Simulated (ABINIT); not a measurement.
# Si3NiP4 (I-42m): G0W0 with ABINIT, start to end, part 2 of 3

Wanted: ground state, empty states, screening and self-energy for Si3NiP4 (I-42m).

ABINIT 10.8.3; LDA and many-body steps on it, plane waves. Known limits of the many-body steps: not at the basis limit; no spin polarisation; d states lean on the start.

So far. Step 2 (Ground state): The gap is indirect, with the least direct gap 0.20 eV higher.

**3. Bands along the symmetry lines**

Level of this step: DFT, LDA, plane waves, norm-conserving pseudopotentials (ABINIT).

Levels along a band path, at the cheap level, show where the edges lie and whether the meshes to come will hold them.

Input file run.abi:

```
acell 3*1.0 Angstrom
rprim 
  -2.579900000000 2.579900000000 5.175000000000
  2.579900000000 -2.579900000000 5.175000000000
  2.579900000000 2.579900000000 -5.175000000000
ntypat 3
znucl 14 28 15
natom 8
typat 1 1 1 2 3 3 3 3
xred 
  0.500000000000 0.500000000000 0.000000000000
  0.250000000000 0.750000000000 0.500000000000
  0.750000000000 0.250000000000 0.500000000000
  0.000000000000 0.000000000000 0.000000000000
  0.638600000000 0.124200000000 0.000000000000
  0.875800000000 0.875800000000 0.514400000000
  0.124200000000 0.638600000000 0.000000000000
  0.361400000000 0.361400000000 0.485600000000
pp_dirpath "pseudos"
pseudos "Si.upf, Ni.upf, P.upf"
ecut 45
iscf -2
irdden 1
kptopt 0
nkpt 40
kpt 
  0.00000000 0.00000000 0.00000000
  0.00000000 0.00000000 0.12500000
  0.00000000 0.00000000 0.25000000
  0.00000000 0.00000000 0.37500000
  0.00000000 0.00000000 0.50000000
  0.06250000 0.06250000 0.43750000
  0.12500000 0.12500000 0.37500000
  0.18750000 0.18750000 0.31250000
  0.25000000 0.25000000 0.25000000
  0.18750000 0.31250000 0.18750000
  0.12500000 0.37500000 0.12500000
  0.06250000 0.43750000 0.06250000
  0.00000000 0.50000000 0.00000000
  0.00000000 0.37500000 0.00000000
  0.00000000 0.25000000 0.00000000
  0.00000000 0.12500000 0.00000000
  0.00000000 0.00000000 0.00000000
  0.12500000 0.12500000 -0.12500000
  0.25000000 0.25000000 -0.25000000
  0.37500000 0.37500000 -0.37500000
  0.50000000 0.50000000 -0.50000000
  0.45303335 0.54696665 -0.45303335
  0.40606670 0.59393330 -0.40606670
  0.35910004 0.64089996 -0.35910004
  0.31213339 0.68786661 -0.31213339
  -0.31213339 0.31213339 0.31213339
  -0.23410004 0.23410004 0.23410004
  -0.15606670 0.15606670 0.15606670
  -0.07803335 0.07803335 0.07803335
  0.00000000 0.00000000 0.00000000
  -0.00000000 0.00000000 0.50000000
  -0.03106669 0.03106669 0.50000000
  -0.06213339 0.06213339 0.50000000
  -0.09320008 0.09320008 0.50000000
  -0.12426678 0.12426678 0.50000000
  0.50000000 0.50000000 -0.12426678
  0.50000000 0.50000000 -0.21820008
  0.50000000 0.50000000 -0.31213339
  0.50000000 0.50000000 -0.40606670
  0.50000000 0.50000000 -0.50000000
istwfk *1
nband 32
nbdbuf 2
tolwfr 1e-08
nstep 40
prtwf 0
prtvol 0
indata_prefix "in"
outdata_prefix "out"
tmpdata_prefix "tmp"
```

Run with:

```
$ OMP_NUM_THREADS=1 mpirun -n 4 abinit run.abi > log
```

Numbers of over 12 decimals in the logs are rounded to 6 here.

The log of the run:

```text
.Version 10.8.3 of ABINIT. v10.8.2 released Aug 2026.

 Symmetries : space group I-4 2 m (#121); Bravais tI (body-center tetrag.)
[... echo of the input left out ...]
== DATASET  1 ==================================================================
-   mpi_nproc: 4, omp_nthreads: 1 (-1 if OMP is not activated)

--- !DatasetInfo
iteration_state: {dtset: 1, }
dimensions: {natom: 8, nkpt: 40, mband: 32, nsppol: 1, nspinor: 1, nspden: 1, mpw: 13432, }
cutoff_energies: {ecut:  45.0, pawecutdg:  -1.0, }
electrons: {nelect:   5.00000000E+01, charge:   0.00000000E+00, occopt:   1.00000000E+00, tsmear:   1.00000000E-02, }

 Real(R)+Recip(G) space primitive vectors, cartesian coordinates (Bohr,Bohr^-1):
 R(1)= -4.8753044  4.8753044  9.7793327  G(1)=  0.0000000  0.1025577  0.0511282
 R(2)=  4.8753044 -4.8753044  9.7793327  G(2)=  0.1025577  0.0000000  0.0511282
 R(3)=  4.8753044  4.8753044 -9.7793327  G(3)=  0.1025577  0.1025577  0.0000000
 Unit cell volume ucvol=  9.2976393E+02 bohr^3
 Angles (23,13,12)=  1.31910791E+02  1.31910791E+02  7.03699595E+01 degrees

 getcut: wavevector=  0.0000  0.0000  0.0000  ngfft=  75  75  75
         ecut(hartree)=     45.000   => boxcut(ratio)=   2.04828

--- Pseudopotential description ------------------------------------------------
- Si Generated using ONCVPSP code by D. R. Hamann
- 14.00000   4.00000  180309                  znucl, zion, pspdat
12 -1012 2 -1 1510                            pspcod,pspxc,lmax,lloc,mmax
     nproj     2     2     2
  pspatm : epsatm=    6.67003958
         --- l  ekb(1:nproj) -->
             0    5.565958    0.856966
             1    2.726111    0.629828
             2   -2.124804   -0.444604
 pspatm: atomic psp has been read  and splines computed

- Ni Generated using ONCVPSP code by D. R. Hamann
- 28.00000  18.00000  201201                  znucl, zion, pspdat
12 -1012 2 -1 1340                            pspcod,pspxc,lmax,lloc,mmax
     nproj     2     2     2
  pspatm : epsatm=   19.67681024
         --- l  ekb(1:nproj) -->
[...]
pspatm: atomic psp has been read  and splines computed

- P Generated using ONCVPSP code by D. R. Hamann
- 15.00000   5.00000  180309                  znucl, zion, pspdat
12 -1012 2 -1 1298                            pspcod,pspxc,lmax,lloc,mmax
     nproj     2     2     2
  pspatm : epsatm=    7.03163270
         --- l  ekb(1:nproj) -->
[...]
pspatm: atomic psp has been read  and splines computed

--------------------------------------------------------------------------------

================================================================================
 prteigrs : about to open file out_EIG
 Non-SCF case, kpt    1 (  0.00000  0.00000  0.00000), residuals and eigenvalues=
  6.15E-09  4.16E-09  8.29E-09  2.17E-09  9.83E-09  6.88E-09  4.15E-09  6.44E-09
  6.83E-09  3.98E-09  5.51E-09  5.44E-09  3.95E-09  9.19E-09  4.74E-09  3.39E-09
[...]
1.2561E-01  1.2561E-01  1.5346E-01  1.6211E-01  2.0672E-01  2.0672E-01
  2.0986E-01  2.5518E-01  2.5861E-01  2.5861E-01  2.6681E-01  2.8134E-01
  2.9853E-01  3.4160E-01

--- !ResultsGS
iteration_state: {dtset: 1, }
comment   : Summary of ground state results
lattice_vectors:
- [ -4.8753044,   4.8753044,   9.7793327, ]
- [  4.8753044,  -4.8753044,   9.7793327, ]
- [  4.8753044,   4.8753044,  -9.7793327, ]
lattice_lengths: [  11.96547,   11.96547,   11.96547, ]
lattice_angles: [131.911, 131.911,  70.370, ] # degrees, (23, 13, 12)
lattice_volume:   9.2976393E+02
convergence: {deltae:  0.000E+00, res2:  0.000E+00, residm:  9.963E-09, diffor:  0.000E+00, }
etotal    :  -2.08361188E+02
entropy   :   0.00000000E+00
fermie    :   2.44153470E-01
cartesian_stress_tensor: null
pressure_GPa: null
xred      :
- [  5.0000E-01,   5.0000E-01,  -1.0795E-17, Si]
- [  2.5000E-01,   7.5000E-01,   5.0000E-01, Si]
- [  7.5000E-01,   2.5000E-01,   5.0000E-01, Si]
- [  0.0000E+00,   0.0000E+00,   0.0000E+00, Ni]
- [  6.3860E-01,   1.2420E-01,   1.1703E-17,  P]
- [  8.7580E-01,   8.7580E-01,   5.1440E-01,  P]
- [  1.2420E-01,   6.3860E-01,  -2.8172E-17,  P]
- [  3.6140E-01,   3.6140E-01,   4.8560E-01,  P]
cartesian_forces: null
force_length_stats: {min: null, max: null, mean: null, }

 Integrated electronic density in atomic spheres:
 ------------------------------------------------
 Atom  Sphere_radius  Integrated_density
[...]
================================================================================

 ----iterations are completed or convergence reached----

 Mean square residual over all n,k,spin=   57.490E-10; max=  99.635E-10
 reduced coordinates (array xred) for    8 atoms
[...]
0.124200000000      0.638600000000     -0.000000000000
       0.361400000000      0.361400000000      0.485600000000

 cartesian coordinates (angstrom) at end:
    1     -0.000000    -0.000000     5.175000
    2      2.579900     0.000000     2.587500
    3      0.000000     2.579900     2.587500
[...]
7      1.327101    -1.327101     3.947490
    8      1.252799     1.252799     1.227510
 length scales=  1.889726125908  1.889726125908  1.889726125908 bohr
              =  1.000000000000  1.000000000000  1.000000000000 angstroms
 prteigrs : about to open file out_EIG
 Eigenvalues (hartree) for nkpt=  40  k points:
 kpt#   1, nband= 32, wtk=  1.00000, kpt=  0.0000  0.0000  0.0000 (reduced coord)
[...]
kpt#   2, nband= 32, wtk=  1.00000, kpt=  0.0000  0.0000  0.1250 (reduced coord)
[...]
kpt#   3, nband= 32, wtk=  1.00000, kpt=  0.0000  0.0000  0.2500 (reduced coord)
[...]
kpt#  39, nband= 32, wtk=  1.00000, kpt=  0.5000  0.5000 -0.4061 (reduced coord)
[...]
kpt#  40, nband= 32, wtk=  1.00000, kpt=  0.5000  0.5000 -0.5000 (reduced coord)
[...]
0.09597    0.09609    0.12561    0.12561    0.15346    0.16211    0.20672    0.20672
   0.20986    0.25518    0.25861    0.25861    0.26681    0.28134    0.29853    0.34160

== END DATASET(S) ==============================================================
================================================================================

 -outvars: echo values of variables after computation  --------
            nband          32
             nkpt          40
          spgroup         121
 [... the other variables as echoed above ...]

 Calculation completed.
```

Wall time 3.5 min (4 MPI ranks of Arm Neoverse V1, shared host); peak memory 0.68 GiB.

This step gave:

```yaml
gap: 0.2996 eV
k_of_the_valence_top: 0, 0, 0
k_of_the_conduction_bottom: 0.375, 0.375, -0.375
least_direct_gap: 0.5018 eV
```

The gap is 0.300 eV, −0.001 eV from the run before at this level.

Electronic bands along the path, in eV, zero at the top of the highest filled band:

| point | band 22 | band 23 | band 24 | band 25 | band 26 | band 27 | band 28 | band 29 |
| --- | --- | --- | --- | --- | --- | --- | --- | --- |
| Γ | -1.64 | -0.41 | 0.00 | 0.00 | 0.50 | 0.69 | 2.15 | 2.15 |
| halfway | -1.60 | -1.37 | -1.05 | -0.11 | 0.79 | 2.02 | 2.23 | 2.53 |
| X | -1.54 | -0.74 | -0.39 | -0.31 | 0.68 | 1.35 | 1.56 | 2.57 |
| halfway | -1.54 | -1.05 | -0.43 | -0.35 | 0.93 | 1.36 | 1.97 | 2.58 |
| P | -1.53 | -1.39 | -0.42 | -0.42 | 1.27 | 1.27 | 2.46 | 2.79 |
| halfway | -1.66 | -1.07 | -0.84 | -0.80 | 1.63 | 1.73 | 2.21 | 2.42 |
| N | -1.64 | -1.48 | -1.28 | -0.71 | 1.73 | 1.95 | 2.07 | 3.02 |
| halfway | -1.78 | -0.97 | -0.91 | -0.34 | 1.28 | 1.51 | 1.88 | 1.91 |
| Γ | -1.64 | -0.41 | 0.00 | 0.00 | 0.50 | 0.69 | 2.15 | 2.15 |
| halfway | -1.93 | -1.05 | -0.73 | -0.73 | 0.31 | 1.06 | 1.44 | 1.56 |
| M | -2.23 | -1.02 | -1.02 | -0.93 | 0.30 | 0.39 | 0.39 | 0.62 |
| halfway | -1.98 | -1.27 | -1.04 | -0.97 | 0.36 | 1.00 | 1.01 | 1.06 |
| S | -1.73 | -1.49 | -0.83 | -0.77 | 0.51 | 1.90 | 2.03 | 2.24 |
| jump to S0 | -1.73 | -1.49 | -0.83 | -0.77 | 0.51 | 1.90 | 2.03 | 2.24 |
| halfway | -1.75 | -0.94 | -0.88 | -0.75 | 1.35 | 1.79 | 2.16 | 2.25 |
| Γ | -1.64 | -0.41 | 0.00 | 0.00 | 0.50 | 0.69 | 2.15 | 2.15 |
| jump to X | -1.54 | -0.74 | -0.39 | -0.31 | 0.68 | 1.35 | 1.56 | 2.57 |
| halfway | -1.60 | -0.90 | -0.42 | -0.35 | 0.73 | 1.63 | 1.66 | 2.53 |
| R | -1.70 | -1.15 | -0.64 | -0.47 | 0.95 | 1.84 | 2.30 | 2.43 |
| jump to G | -1.70 | -1.15 | -0.64 | -0.47 | 0.95 | 1.84 | 2.30 | 2.43 |
| halfway | -1.83 | -1.44 | -1.12 | -0.89 | 0.92 | 0.99 | 1.29 | 1.51 |
| M | -2.23 | -1.02 | -1.02 | -0.93 | 0.30 | 0.39 | 0.39 | 0.62 |

**4. Empty states on the mesh, 4×4×4 mesh, 88 bands**

The sums over transitions need many empty states on a uniform mesh; this step solves for them.

Input file run.abi:

```
acell 3*1.0 Angstrom
rprim 
  -2.579900000000 2.579900000000 5.175000000000
  2.579900000000 -2.579900000000 5.175000000000
  2.579900000000 2.579900000000 -5.175000000000
ntypat 3
znucl 14 28 15
natom 8
typat 1 1 1 2 3 3 3 3
xred 
  0.500000000000 0.500000000000 0.000000000000
  0.250000000000 0.750000000000 0.500000000000
  0.750000000000 0.250000000000 0.500000000000
  0.000000000000 0.000000000000 0.000000000000
  0.638600000000 0.124200000000 0.000000000000
  0.875800000000 0.875800000000 0.514400000000
  0.124200000000 0.638600000000 0.000000000000
  0.361400000000 0.361400000000 0.485600000000
pp_dirpath "pseudos"
pseudos "Si.upf, Ni.upf, P.upf"
ecut 45
ngkpt 4 4 4
nshiftk 1
shiftk 0 0 0
kptopt 1
chksymbreak 0
iscf -2
irdden 1
istwfk *1
nband 88
nbdbuf 8
tolwfr 1e-09
nstep 60
prtvol 0
indata_prefix "in"
outdata_prefix "out"
tmpdata_prefix "tmp"
```

The log of the run:

```text
.Version 10.8.3 of ABINIT. v10.8.2 released Aug 2026.

 Symmetries : space group I-4 2 m (#121); Bravais tI (body-center tetrag.)
[... echo of the input left out ...]
== DATASET  1 ==================================================================
-   mpi_nproc: 4, omp_nthreads: 1 (-1 if OMP is not activated)

--- !DatasetInfo
iteration_state: {dtset: 1, }
dimensions: {natom: 8, nkpt: 13, mband: 88, nsppol: 1, nspinor: 1, nspden: 1, mpw: 13432, }
cutoff_energies: {ecut:  45.0, pawecutdg:  -1.0, }
electrons: {nelect:   5.00000000E+01, charge:   0.00000000E+00, occopt:   1.00000000E+00, tsmear:   1.00000000E-02, }

 Real(R)+Recip(G) space primitive vectors, cartesian coordinates (Bohr,Bohr^-1):
 R(1)= -4.8753044  4.8753044  9.7793327  G(1)=  0.0000000  0.1025577  0.0511282
 R(2)=  4.8753044 -4.8753044  9.7793327  G(2)=  0.1025577  0.0000000  0.0511282
 R(3)=  4.8753044  4.8753044 -9.7793327  G(3)=  0.1025577  0.1025577  0.0000000
 Unit cell volume ucvol=  9.2976393E+02 bohr^3
 Angles (23,13,12)=  1.31910791E+02  1.31910791E+02  7.03699595E+01 degrees

 getcut: wavevector=  0.0000  0.0000  0.0000  ngfft=  75  75  75
         ecut(hartree)=     45.000   => boxcut(ratio)=   2.04828

--- Pseudopotential description ------------------------------------------------
- Si Generated using ONCVPSP code by D. R. Hamann
- 14.00000   4.00000  180309                  znucl, zion, pspdat
12 -1012 2 -1 1510                            pspcod,pspxc,lmax,lloc,mmax
     nproj     2     2     2
  pspatm : epsatm=    6.67003958
         --- l  ekb(1:nproj) -->
             0    5.565958    0.856966
             1    2.726111    0.629828
             2   -2.124804   -0.444604
 pspatm: atomic psp has been read  and splines computed

- Ni Generated using ONCVPSP code by D. R. Hamann
- 28.00000  18.00000  201201                  znucl, zion, pspdat
12 -1012 2 -1 1340                            pspcod,pspxc,lmax,lloc,mmax
     nproj     2     2     2
  pspatm : epsatm=   19.67681024
         --- l  ekb(1:nproj) -->
[...]
pspatm: atomic psp has been read  and splines computed

- P Generated using ONCVPSP code by D. R. Hamann
- 15.00000   5.00000  180309                  znucl, zion, pspdat
12 -1012 2 -1 1298                            pspcod,pspxc,lmax,lloc,mmax
     nproj     2     2     2
  pspatm : epsatm=    7.03163270
         --- l  ekb(1:nproj) -->
[...]
pspatm: atomic psp has been read  and splines computed

--------------------------------------------------------------------------------

================================================================================
 prteigrs : about to open file out_EIG
 Non-SCF case, kpt    1 (  0.00000  0.00000  0.00000), residuals and eigenvalues=
  4.93E-10  3.30E-10  3.38E-10  2.23E-10  1.71E-10  8.21E-10  5.33E-10  6.53E-10
  6.77E-10  8.03E-10  9.51E-10  4.18E-10  1.89E-10  4.36E-10  9.20E-10  6.35E-10
  9.46E-10  6.55E-10  1.47E-10  5.64E-10  2.60E-10  6.19E-10  3.56E-10  5.88E-10
[...]
-3.5183E+00 -2.0792E+00 -2.0792E+00 -2.0781E+00 -2.8785E-01 -1.6565E-01
 -1.6228E-01 -1.6228E-01 -9.8283E-02 -8.7631E-02  1.7205E-02  2.0898E-02
  4.5707E-02  4.5707E-02  5.8203E-02  9.2817E-02  9.2817E-02  1.2306E-01
[...]
9.6913E-01  9.6913E-01  9.6967E-01  1.0024E+00  1.0024E+00  1.0214E+00
  1.0279E+00  1.0300E+00  1.0300E+00  1.0395E+00  1.0556E+00  1.0556E+00
  1.0665E+00  1.1290E+00  1.1294E+00  1.1469E+00
 prteigrs : prtvol=0 or 1, do not print more k-points.

--- !ResultsGS
iteration_state: {dtset: 1, }
comment   : Summary of ground state results
lattice_vectors:
- [ -4.8753044,   4.8753044,   9.7793327, ]
- [  4.8753044,  -4.8753044,   9.7793327, ]
- [  4.8753044,   4.8753044,  -9.7793327, ]
lattice_lengths: [  11.96547,   11.96547,   11.96547, ]
lattice_angles: [131.911, 131.911,  70.370, ] # degrees, (23, 13, 12)
lattice_volume:   9.2976393E+02
convergence: {deltae:  0.000E+00, res2:  0.000E+00, residm:  9.991E-10, diffor:  0.000E+00, }
etotal    :  -2.08361188E+02
entropy   :   0.00000000E+00
fermie    :   2.44153470E-01
cartesian_stress_tensor: null
pressure_GPa: null
xred      :
- [  5.0000E-01,   5.0000E-01,  -1.0795E-17, Si]
- [  2.5000E-01,   7.5000E-01,   5.0000E-01, Si]
- [  7.5000E-01,   2.5000E-01,   5.0000E-01, Si]
- [  0.0000E+00,   0.0000E+00,   0.0000E+00, Ni]
- [  6.3860E-01,   1.2420E-01,   1.1703E-17,  P]
- [  8.7580E-01,   8.7580E-01,   5.1440E-01,  P]
- [  1.2420E-01,   6.3860E-01,  -2.8172E-17,  P]
- [  3.6140E-01,   3.6140E-01,   4.8560E-01,  P]
cartesian_forces: null
force_length_stats: {min: null, max: null, mean: null, }

 Integrated electronic density in atomic spheres:
 ------------------------------------------------
 Atom  Sphere_radius  Integrated_density
[...]
================================================================================

 ----iterations are completed or convergence reached----

 Mean square residual over all n,k,spin=   51.486E-11; max=  99.908E-11
 reduced coordinates (array xred) for    8 atoms
[...]
0.124200000000      0.638600000000     -0.000000000000
       0.361400000000      0.361400000000      0.485600000000

 cartesian coordinates (angstrom) at end:
    1     -0.000000    -0.000000     5.175000
    2      2.579900     0.000000     2.587500
[...]
7      1.327101    -1.327101     3.947490
    8      1.252799     1.252799     1.227510
 length scales=  1.889726125908  1.889726125908  1.889726125908 bohr
              =  1.000000000000  1.000000000000  1.000000000000 angstroms
 prteigrs : about to open file out_EIG
 Eigenvalues (hartree) for nkpt=  13  k points:
 kpt#   1, nband= 88, wtk=  0.01563, kpt=  0.0000  0.0000  0.0000 (reduced coord)
[...]
0.96913    0.96913    0.96967    1.00237    1.00237    1.02145    1.02785    1.03003
   1.03003    1.03946    1.05557    1.05557    1.06651    1.12897    1.12944    1.14694
 prteigrs : prtvol=0 or 1, do not print more k-points.

== END DATASET(S) ==============================================================
================================================================================

 -outvars: echo values of variables after computation  --------
            nband          88
             nkpt          13
          spgroup         121
 [... the other variables as echoed above ...]

 Calculation completed.
```

It took 3.4 min on 4 MPI ranks; peak memory 0.69 GiB; 13 min of CPU time.

This step gave:

```yaml
gap: 0.3001 eV
k_of_the_valence_top: 0, 0, 0
k_of_the_conduction_bottom: 0.5, 0.5, 0.5
least_direct_gap: 0.5018 eV
k_points_computed: 13
lowest_point_of_the_top_converged_band_above_the_valence_top: 21.03 eV
```

On this mesh the gap is 0.300 eV.

(Continued in part 3 of 3.)

[Paths, hosts, dates, memory and timing lines, banners, echoed tables and standing remarks are left out of the program output.]

[Logs are printed without paths, hosts, clocks, repeated set-up lines and the standing remarks that a program may print on its own settings, such as how far it seeks lower states.]

[Runs of the session that timed out or met a known fault of the program may be left out.]

[Hosts, paths, dates, database ids (printed as entryN), source tags and the programs' standing remarks are cut or masked in the printed files.]

[G0W0 gaps are taken among the corrected bands and points alone; a level outside them can change the order at an edge.]

[Where the unnamed code stands beside ABINIT at settings called matched, ABINIT's density can come from a denser mesh and the files from another edition; pairs whose starting gaps differed by over 0.03 eV were left out, so agreement reads better than it is.]
